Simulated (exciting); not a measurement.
## Core excitons at the B K edge of BAsO4

Wanted: the near-edge spectrum and the bound core excitons at the B K edge of BAsO4.

Calculated with exciting sodium; X-ray absorption, core-level Bethe-Salpeter equation, exchange and statically screened direct term, Tamm-Dancoff, all-electron LAPW+lo LDA.

The database entry behind the starting cell is an old determination (1934), so it need not match the best structure at ambient conditions.

**1. The starting structure**

The structure is tetragonal, space group I-4 (No. 82). Conventional cell: a = 4.458 Å, b = 4.458 Å, c = 6.796 Å, α = 90.00°, β = 90.00°, γ = 90.00°. Nearest to As lie 4 O at 1.66 Å. Nearest to O lie 1 B at 1.49 Å and 1 As at 1.66 Å. B has 4 O at 1.49 Å nearest. Farther neighbours and most contacts between anions are not listed.

Coordinates:

```xyz
6
Lattice="-2.2290 2.2290 3.3980 2.2290 -2.2290 3.3980 2.2290 2.2290 -3.3980" Properties=species:S:1:pos:R:3 pbc="T T T"
As    0.0000    0.0000    0.0000
O     3.2989    0.7133   -0.9514
O     1.5157    1.0699    4.3494
O    -1.0699    1.5157    2.4466
O     0.7133    1.1591    0.9514
B     0.0000    2.2290    1.6990
```

Differences between curves are given as r.m.s. difference over r.m.s. height.

**2. The self-consistent potential**

The species files are the program's own, with muffin-tin radii set in the input.

File input.xml:

```
<input>
  <title>BAsO4</title>
  <structure speciespath="." autormt="false" epslat="1.0e-5">
    <crystal>
      <basevect>-4.2121995310 4.2121995310 6.4212893703</basevect>
      <basevect>4.2121995310 -4.2121995310 6.4212893703</basevect>
      <basevect>4.2121995310 4.2121995310 -6.4212893703</basevect>
    </crystal>
    <species speciesfile="As.xml" rmt="1.765">
      <atom coord="0.0000000000 0.0000000000 0.0000000000"/>
    </species>
    <species speciesfile="O.xml" rmt="1.279">
      <atom coord="0.0200000000 0.6000000000 0.9000000000"/>
      <atom coord="0.8800000000 0.9800000000 0.5800000000"/>
      <atom coord="0.7000000000 0.1200000000 0.1000000000"/>
      <atom coord="0.4000000000 0.3000000000 0.4200000000"/>
    </species>
    <species speciesfile="B.xml" rmt="1.447">
      <atom coord="0.7500000000 0.2500000000 0.5000000000"/>
    </species>
  </structure>
  <groundstate do="fromscratch" xctype="LDA_PW" ngridk="4 4 4" rgkmax="7" gmaxvr="15" nempty="8" swidth="0.001" maxscl="100" epsengy="1e-5"/>
</input>
```

Run with:

```bash
> OMP_NUM_THREADS=1 mpirun -n 2 exciting
```

Numbers of over 12 decimals in the logs are rounded to 6 here.

The log of the run:

```text
EXCITING SODIUM started
********************************************************************************
* Ground-state run starting from atomic densities                              *
********************************************************************************
+ Starting initialization                                                      +
[... lattice and species ...]
 Spin treatment                             :    spin-unpolarised
 Number of Bravais lattice symmetries       :      16
[...]
valence-band maximum at    3      0.5000  0.0000  0.0000
     conduction-band minimum at    1      0.0000  0.0000  0.0000
+ Self-consistent loop stopped                                                 +
 STATE.OUT is written
********************************************************************************
* Groundstate module stopped                                                   *
********************************************************************************
 Total time spent (seconds)                 :       460.43
| EXCITING SODIUM stopped                                                      =
[key lines of the parts left out:]
Total energy                               :     -2582.01835491
Fermi energy                               :         0.14965659
```

It took 7.7 min on 2 MPI ranks of Arm Neoverse V1, shared host.

The mesh shows a gap of 5.02 eV. Core levels (Dirac, from the valence top):

| atom | level | energy (eV) |
| --- | --- | --- |
| As | 2s1/2 | -1478.0 |
| As | 2p1/2 | -1321.3 |
| As | 2p3/2 | -1284.8 |
| As | 3s1/2 | -184.0 |
| As | 3p1/2 | -131.4 |
| As | 3p3/2 | -126.3 |
| O | 1s1/2 | -500.1 |
| B | 1s1/2 | -170.5 |

**3. A richer basis for the empty states**

Each species file gets more local orbitals, built from u and its energy derivative at 0.15 Ha and u at 0.9 Ha.

input.xml is that of step 2.

File SPECIES.xml, added lines:

```
<lo l="L">  <!-- L = 0, 1, 2 -->
  <wf matchingOrder="0" trialEnergy="0.1500" searchE="false"/>
  <wf matchingOrder="1" trialEnergy="0.1500" searchE="false"/>
  <wf matchingOrder="0" trialEnergy="0.9000" searchE="false"/>
</lo>
```

Run with:

```bash
> OMP_NUM_THREADS=1 mpirun -n 2 exciting
```

The log of the run:

```text
EXCITING SODIUM started
********************************************************************************
* Ground-state run starting from atomic densities                              *
********************************************************************************
+ Starting initialization                                                      +
[... lattice and species ...]
 Spin treatment                             :    spin-unpolarised
 Number of Bravais lattice symmetries       :      16
[...]
valence-band maximum at    3      0.5000  0.0000  0.0000
     conduction-band minimum at    1      0.0000  0.0000  0.0000
+ Self-consistent loop stopped                                                 +
 STATE.OUT is written
********************************************************************************
* Groundstate module stopped                                                   *
********************************************************************************
 Total time spent (seconds)                 :       489.65
| EXCITING SODIUM stopped                                                      =
[key lines of the parts left out:]
Total energy                               :     -2582.02232994
Fermi energy                               :         0.15025140
```

Elapsed: 8.2 min, on 2 MPI ranks.

Against the first ground state the total energy moves by -18 meV an atom and the gap by 0.01 eV.

**4. Screening, kernels and BSE for B atom 6**

The absorber has 4 O at 1.49 Å (distorted tetrahedral, site symmetry -4).

input.xml, as its differences from that of step 3:

```diff
@@ -21,3 +21,20 @@
   </structure>
-  <groundstate do="fromscratch" xctype="LDA_PW" ngridk="4 4 4" rgkmax="7" gmaxvr="15" nempty="8" swidth="0.001" maxscl="100" epsengy="1e-5"/>
+  <groundstate do="skip" xctype="LDA_PW" ngridk="4 4 4" rgkmax="7" gmaxvr="15" nempty="8" swidth="0.001" maxscl="100" epsengy="1e-5"/>
+  <xs xstype="BSE" ngridk="3 3 4" ngridq="3 3 4" vkloff="0.097 0.273 0.493" rgkmax="7" nempty="29" gqmax="3" lmaxapwwf="5" lmaxemat="2" broad="0.01654" tevout="true">
+    <energywindow intv="6.007 7.624" points="439"/>
+    <screening screentype="full" nempty="50"/>
+    <BSE xas="true" xasspecies="3" xasatom="1" xasedge="K" bsetype="singlet" nstlxas="1 25"/>
+    <qpointset>
+      <qpoint>0 0 0</qpoint>
+    </qpointset>
+    <plan>
+      <doonly task="xsgeneigvec"/>
+      <doonly task="writepmatxs"/>
+      <doonly task="scrgeneigvec"/>
+      <doonly task="scrwritepmat"/>
+      <doonly task="screen"/>
+      <doonly task="scrcoulint"/>
+      <doonly task="exccoulint"/>
+    </plan>
+  </xs>
 </input>
```

File input.xml for the last start (plan only):

```
  <plan>
    <doonly task="bse"/>
  </plan>
```

Run with:

```bash
> OMP_NUM_THREADS=1 mpirun -n 2 exciting
> OMP_NUM_THREADS=2 exciting
```

The log of the run:

```text
| EXCITING SODIUM started for task xsgeneigvec ( 301)                          =
One-shot GS runs for BSE calculations
One-shot GS runs for k+qmt/2 grids
Info(xsgeneigvec): Generating eigenvectors for Q-point      1
Info(xsgeneigvec): Generation of eigenvectors finished
| EXCITING SODIUM started for task writepmatxs ( 320)                          =
Info(writepmatxs): Momentum matrix elements finished
| EXCITING SODIUM started for task scrgeneigvec ( 401)                         =
One-shot GS runs for BSE calculations
One-shot GS runs for k+qmt/2 grids
[...]
Info(setup_bse_block): Setting up RR part of hamiltonian
Info(setup_bse_block): Singlet spin state
Info(bse): Diagonalizing RR Hamiltonian (TDA)
Info(bse): Invoking Lapack routine ZHEEVR
      1800 eigen solutions found in the interval:
         i1=       1 i2=    1800
Info(bse): Writing excition energies and oscillator strengths to text file.
Info(makespectrum_dist): Making spectrum using formula for coupling with time reversed AR basis.
Info(makespectrum_dist): Using formalism for vanishing momentum transfer.
Info(writederived): Writing quantities derived from the macroscopic dielectric function.
Info(bselauncher): Spectrum finished for iqmt=  1
Info(bselauncher): All done for BSE type singlet
```

The job ended after 28 min (2 MPI ranks).

Wall time by task: xsgeneigvec 65 s, writepmatxs 7.7 s, scrgeneigvec 66 s, scrwritepmat 8.1 s, screen 14 min, scrcoulint 5.8 min, exccoulint 5.8 min, bse 6 s.

The B K spectrum of B atom 6 (energy from the Kohn–Sham onset, core level to the lowest empty state found on the meshes used, 175.45 eV; the ground-state mesh sets it, and the shifted mesh has its lowest transition 0.20 eV above it; Im ε scaled to the maximum of the singlet run; cut below the end of the band set):

| E (eV) | isotropic | ε ⊥ c | ε ∥ c |
| --- | --- | --- | --- |
| -5.0 | 0.02 | 0.02 | 0.03 |
| -4.5 | 0.03 | 0.03 | 0.03 |
| -4.0 | 0.03 | 0.03 | 0.04 |
| -3.5 | 0.05 | 0.04 | 0.05 |
| -3.0 | 0.06 | 0.06 | 0.07 |
| -2.5 | 0.10 | 0.09 | 0.11 |
| -2.0 | 0.16 | 0.15 | 0.18 |
| -1.5 | 0.35 | 0.35 | 0.37 |
| -1.0 | 0.88 | 0.84 | 0.95 |
| -0.5 | 0.85 | 0.58 | 1.37 |
| 0.0 | 0.75 | 0.42 | 1.42 |
| 0.5 | 0.85 | 0.59 | 1.38 |
| 1.0 | 0.91 | 1.07 | 0.57 |
| 1.5 | 0.56 | 0.69 | 0.30 |
| 2.0 | 0.34 | 0.38 | 0.26 |
| 2.5 | 0.35 | 0.37 | 0.30 |
| 3.0 | 0.43 | 0.48 | 0.33 |
| 3.5 | 0.54 | 0.64 | 0.35 |
| 4.0 | 0.70 | 0.93 | 0.24 |
| 4.5 | 0.54 | 0.73 | 0.18 |
| 5.0 | 0.31 | 0.37 | 0.20 |
| 5.5 | 0.23 | 0.24 | 0.23 |
| 6.0 | 0.19 | 0.18 | 0.21 |
| 6.5 | 0.15 | 0.15 | 0.13 |
| 7.0 | 0.13 | 0.14 | 0.09 |
| 7.5 | 0.12 | 0.14 | 0.08 |
| 8.0 | 0.11 | 0.13 | 0.07 |
| 8.5 | 0.10 | 0.12 | 0.06 |
| 9.0 | 0.10 | 0.12 | 0.08 |
| 9.5 | 0.11 | 0.12 | 0.10 |
| 10.0 | 0.12 | 0.12 | 0.12 |
| 10.5 | 0.11 | 0.12 | 0.10 |
| 11.0 | 0.11 | 0.12 | 0.09 |
| 11.5 | 0.10 | 0.12 | 0.07 |
| 12.0 | 0.09 | 0.11 | 0.06 |
| 12.5 | 0.10 | 0.12 | 0.06 |
| 13.0 | 0.11 | 0.12 | 0.07 |
| 13.5 | 0.10 | 0.12 | 0.07 |
| 14.0 | 0.10 | 0.12 | 0.07 |
| 14.5 | 0.10 | 0.11 | 0.08 |
| 15.0 | 0.09 | 0.10 | 0.07 |
| 15.5 | 0.08 | 0.09 | 0.07 |
| 16.0 | 0.08 | 0.08 | 0.07 |
| 16.5 | 0.07 | 0.07 | 0.07 |
| 17.0 | 0.07 | 0.07 | 0.07 |
| 17.5 | 0.07 | 0.06 | 0.07 |
| 18.0 | 0.07 | 0.06 | 0.08 |
| 18.5 | 0.06 | 0.05 | 0.07 |
| 19.0 | 0.05 | 0.05 | 0.06 |

Maxima (height): -0.8 eV (1.00), 0.3 eV (0.86), 1.0 eV (0.91) and 4.1 eV (0.73).

The Hamiltonian has 1800 rows. The lowest groups of eigenvalues and the brightest ones, on the scale above (the program counts from the shifted mesh's onset, 0.20 eV higher). Core spinors bring spin-forbidden partners, so dark means forbidden by spin or by symmetry, and the shifted mesh splits states that symmetry would keep together:

| energy (eV) | states within 10 meV | relative strength |
| --- | --- | --- |
| -1.138 | 1 | dark |
| -1.118 | 1 | 0.0059 |
| -1.062 | 1 | dark |
| -1.045 | 1 | dark |
| -0.931 | 1 | dark |
| -0.920 | 1 | 0.74 |
| -0.898 | 1 | 0.77 |
| -0.701 | 1 | 1.00 |
| 0.259 | 1 | 0.61 |
| 1.115 | 1 | 0.79 |
| 1.144 | 2 | 0.54 |
| 4.218 | 2 | 0.51 |

**5. Independent particles**

input.xml, as its differences from that of step 4:

```diff
@@ -25,3 +25,3 @@
     <screening screentype="full" nempty="50"/>
-    <BSE xas="true" xasspecies="3" xasatom="1" xasedge="K" bsetype="singlet" nstlxas="1 25"/>
+    <BSE xas="true" xasspecies="3" xasatom="1" xasedge="K" bsetype="IP" nstlxas="1 25"/>
     <qpointset>
@@ -30,9 +30,3 @@
     <plan>
-      <doonly task="xsgeneigvec"/>
-      <doonly task="writepmatxs"/>
-      <doonly task="scrgeneigvec"/>
-      <doonly task="scrwritepmat"/>
-      <doonly task="screen"/>
-      <doonly task="scrcoulint"/>
-      <doonly task="exccoulint"/>
+      <doonly task="bse"/>
     </plan>
```

Run with:

```bash
> OMP_NUM_THREADS=2 exciting
```

The log of the run:

```text
| EXCITING SODIUM started for task bse ( 445)                                  =
Info(bselauncher): Init time:    0.801552
Info(bselauncher): Setting up and diagonalizing BSE Hamiltonian.
Info(bselauncher): Using momentum transfer vectors from list :   1 to  1
Info(bselauncher): Distributing qmt-points over   1 processes.
Info(bselauncher): BSE type: IP
Info(bselauncher): Momentum transfer list index: iqmt=  1
Info(bselauncher): Momentum transfer: vqmtl=   0.000   0.000   0.000
Info(bse): Inspecting occupations...
Info(setranges_modxs): Number of non-reduced k-points:       36
[...]
highest unoccupied state:  46
  Opening gap with a scissor of:      0.000/H      0.000/eV
Info(select_transitions): Number of participating transitions:    1800
Info(bse): Selecting transitions...
Info(bse):bsegap (eV):   175.650448
Info(bse): IP requested, nothing much to do
Info(bse): Writing excition energies and oscillator strengths to text file.
Info(makespectrum_dist): Making spectrum using formula for coupling with time reversed AR basis.
Info(makespectrum_dist): Using formalism for vanishing momentum transfer.
Info(writederived): Writing quantities derived from the macroscopic dielectric function.
Info(bselauncher): Spectrum finished for iqmt=  1
Info(bselauncher): All done for BSE type IP
```

The job ended after 1.5 s (2 threads).

Maxima (height): 3.9 eV (0.25), 8.5 eV (0.78), 14.2 eV (0.25), 15.6 eV (0.27) and 19.0 eV (0.21). Against the singlet run the r.m.s. difference is 105 %. Moving the earlier curve by +8.0 eV leaves 45 %. The highest maximum lies at 8.5 eV (0.78), against -0.8 eV (1.00).

**6. Exchange alone**

input.xml, as its differences from that of step 5:

```diff
@@ -25,3 +25,3 @@
     <screening screentype="full" nempty="50"/>
-    <BSE xas="true" xasspecies="3" xasatom="1" xasedge="K" bsetype="IP" nstlxas="1 25"/>
+    <BSE xas="true" xasspecies="3" xasatom="1" xasedge="K" bsetype="RPA" nstlxas="1 25"/>
     <qpointset>
```

Run with:

```bash
> OMP_NUM_THREADS=2 exciting
```

The log of the run:

```text
| EXCITING SODIUM started for task bse ( 445)                                  =
Info(bselauncher): Init time:    0.799487
Info(bselauncher): Setting up and diagonalizing BSE Hamiltonian.
Info(bselauncher): Using momentum transfer vectors from list :   1 to  1
Info(bselauncher): Distributing qmt-points over   1 processes.
Info(bselauncher): BSE type: RPA
Info(bselauncher): Momentum transfer list index: iqmt=  1
Info(bselauncher): Momentum transfer: vqmtl=   0.000   0.000   0.000
Info(bse): Inspecting occupations...
Info(setranges_modxs): Number of non-reduced k-points:       36
[...]
Info(setup_bse_block): Setting up RR part of hamiltonian
Info(setup_bse_block): Using RPA approximation
Info(bse): Diagonalizing RR Hamiltonian (TDA)
Info(bse): Invoking Lapack routine ZHEEVR
      1800 eigen solutions found in the interval:
         i1=       1 i2=    1800
Info(bse): Writing excition energies and oscillator strengths to text file.
Info(makespectrum_dist): Making spectrum using formula for coupling with time reversed AR basis.
Info(makespectrum_dist): Using formalism for vanishing momentum transfer.
Info(writederived): Writing quantities derived from the macroscopic dielectric function.
Info(bselauncher): Spectrum finished for iqmt=  1
Info(bselauncher): All done for BSE type RPA
```

It took 7.5 s on 2 threads.

Maxima (height): 8.8 eV (0.71), 14.3 eV (0.28), 15.6 eV (0.30), 17.1 eV (0.29) and 19.0 eV (0.24); 1 lower ones aren't listed. Against the independent-particle run the r.m.s. difference is 15 %. The highest maximum lies at 8.8 eV (0.71), against 8.5 eV (0.78).

**7. Direct term alone**

input.xml, as its differences from that of step 6:

```diff
@@ -25,3 +25,3 @@
     <screening screentype="full" nempty="50"/>
-    <BSE xas="true" xasspecies="3" xasatom="1" xasedge="K" bsetype="RPA" nstlxas="1 25"/>
+    <BSE xas="true" xasspecies="3" xasatom="1" xasedge="K" bsetype="triplet" nstlxas="1 25"/>
     <qpointset>
```

Run with:

```bash
> OMP_NUM_THREADS=2 exciting
```

The log of the run:

```text
| EXCITING SODIUM started for task bse ( 445)                                  =
Info(bselauncher): Init time:    0.804200
Info(bselauncher): Setting up and diagonalizing BSE Hamiltonian.
Info(bselauncher): Using momentum transfer vectors from list :   1 to  1
Info(bselauncher): Distributing qmt-points over   1 processes.
Info(bselauncher): BSE type: triplet
Info(bselauncher): Momentum transfer list index: iqmt=  1
Info(bselauncher): Momentum transfer: vqmtl=   0.000   0.000   0.000
Info(bse): Inspecting occupations...
[...]
Info(setup_bse_block): Setting up RR part of hamiltonian
Info(setup_bse_block): Triplet spin state
Info(bse): Diagonalizing RR Hamiltonian (TDA)
Info(bse): Invoking Lapack routine ZHEEVR
      1800 eigen solutions found in the interval:
         i1=       1 i2=    1800
Info(bse): Writing excition energies and oscillator strengths to text file.
Info(makespectrum_dist): Making spectrum using formula for coupling with time reversed AR basis.
Info(makespectrum_dist): Using formalism for vanishing momentum transfer.
Info(writederived): Writing quantities derived from the macroscopic dielectric function.
Info(bselauncher): Spectrum finished for iqmt=  1
Info(bselauncher): All done for BSE type triplet
```

The job ended after 7.5 s (2 threads).

Maxima (height): -1.0 eV (1.44), 0.8 eV (0.89) and 3.9 eV (0.61). The spectrum differs from the singlet run by 29 % r.m.s. The highest maximum lies at -1.0 eV (1.44), against -0.8 eV (1.00).

**8. A changed run**

In this try the input is made faulty on purpose, to show what that does.

input.xml, as its differences from that of step 7:

```diff
@@ -22,6 +22,6 @@
   <groundstate do="skip" xctype="LDA_PW" ngridk="4 4 4" rgkmax="7" gmaxvr="15" nempty="8" swidth="0.001" maxscl="100" epsengy="1e-5"/>
-  <xs xstype="BSE" ngridk="3 3 4" ngridq="3 3 4" vkloff="0.097 0.273 0.493" rgkmax="7" nempty="29" gqmax="3" lmaxapwwf="5" lmaxemat="2" broad="0.01654" tevout="true">
+  <xs xstype="BSE" ngridk="3 3 4" ngridq="3 3 4" vkloff="0.097 0.273 0.493" rgkmax="7" nempty="6" gqmax="3" lmaxapwwf="5" lmaxemat="2" broad="0.01654" tevout="true">
     <energywindow intv="6.007 7.624" points="439"/>
     <screening screentype="full" nempty="50"/>
-    <BSE xas="true" xasspecies="3" xasatom="1" xasedge="K" bsetype="triplet" nstlxas="1 25"/>
+    <BSE xas="true" xasspecies="3" xasatom="1" xasedge="K" bsetype="singlet" nstlxas="1 2"/>
     <qpointset>
@@ -30,3 +30,5 @@
     <plan>
-      <doonly task="bse"/>
+      <doonly task="writepmatxs"/>
+      <doonly task="scrcoulint"/>
+      <doonly task="exccoulint"/>
     </plan>
```

File input.xml for the last start (plan only):

```
  <plan>
    <doonly task="bse"/>
  </plan>
```

Run with:

```bash
> OMP_NUM_THREADS=1 mpirun -n 2 exciting
> OMP_NUM_THREADS=2 exciting
```

The log of the run:

```text
| EXCITING SODIUM started for task writepmatxs ( 320)                          =
Info(writepmatxs): Momentum matrix elements finished
| EXCITING SODIUM started for task scrcoulint ( 440)                           =
Info(scrcoulintlauncher): Setting up screened Coulomb interaction matrix W.
Info(scrcoulintlauncher): Using momentum transfer vectors from list :   1 to  1
Info(scrcoulintlauncher): Calculating screened Coulomb interaction matrix W
Info(scrcoulintlauncher): Momentum transfer list index: iqmt=  1
[...]
Info(setup_bse_block): Setting up RR part of hamiltonian
Info(setup_bse_block): Singlet spin state
Info(bse): Diagonalizing RR Hamiltonian (TDA)
Info(bse): Invoking Lapack routine ZHEEVR
       144 eigen solutions found in the interval:
         i1=       1 i2=     144
Info(bse): Writing excition energies and oscillator strengths to text file.
Info(makespectrum_dist): Making spectrum using formula for coupling with time reversed AR basis.
Info(makespectrum_dist): Using formalism for vanishing momentum transfer.
Info(writederived): Writing quantities derived from the macroscopic dielectric function.
Info(bselauncher): Spectrum finished for iqmt=  1
Info(bselauncher): All done for BSE type singlet
```

It took 2.3 min on 2 MPI ranks.

The input has a fault: far too few conduction bands in the BSE. Against the singlet run the r.m.s. difference is 94 %. The highest maximum lies at 1.9 eV (0.11), against -0.8 eV (1.00). The first bright state moves from -0.92 to -0.64 eV. Transitions to the missing bands are absent and can't mix into the lines that are left.

| E (eV) | first run | this run |
| --- | --- | --- |
| -5.0 | 0.02 | 0.00 |
| -4.0 | 0.03 | 0.00 |
| -3.0 | 0.06 | 0.00 |
| -2.0 | 0.16 | 0.01 |
| -1.0 | 0.88 | 0.05 |
| 0.0 | 0.75 | 0.05 |
| 1.0 | 0.91 | 0.03 |
| 2.0 | 0.34 | 0.11 |
| 3.0 | 0.43 | 0.03 |
| 4.0 | 0.70 | 0.01 |
| 5.0 | 0.31 | 0.00 |
| 6.0 | 0.19 | 0.00 |
| 7.0 | 0.13 | 0.00 |
| 8.0 | 0.11 | 0.00 |
| 9.0 | 0.10 | 0.00 |
| 10.0 | 0.12 | 0.00 |
| 11.0 | 0.11 | 0.00 |
| 12.0 | 0.09 | 0.00 |
| 13.0 | 0.11 | 0.00 |
| 14.0 | 0.10 | 0.00 |
| 15.0 | 0.09 | 0.00 |
| 16.0 | 0.08 | 0.00 |
| 17.0 | 0.07 | 0.00 |
| 18.0 | 0.07 | 0.00 |
| 19.0 | 0.05 | 0.00 |

[end of part 1 of 2]

[Banner, clock and machine lines of the logs are left out without a mark of their own.]

[Logs are printed without paths, hosts, clocks, repeated set-up lines and the standing remarks that a program may print on its own settings, such as how far it seeks lower states.]

[Hosts, paths, dates, database ids (printed as entryN), source tags and the programs' standing remarks are cut or masked in the printed files.]
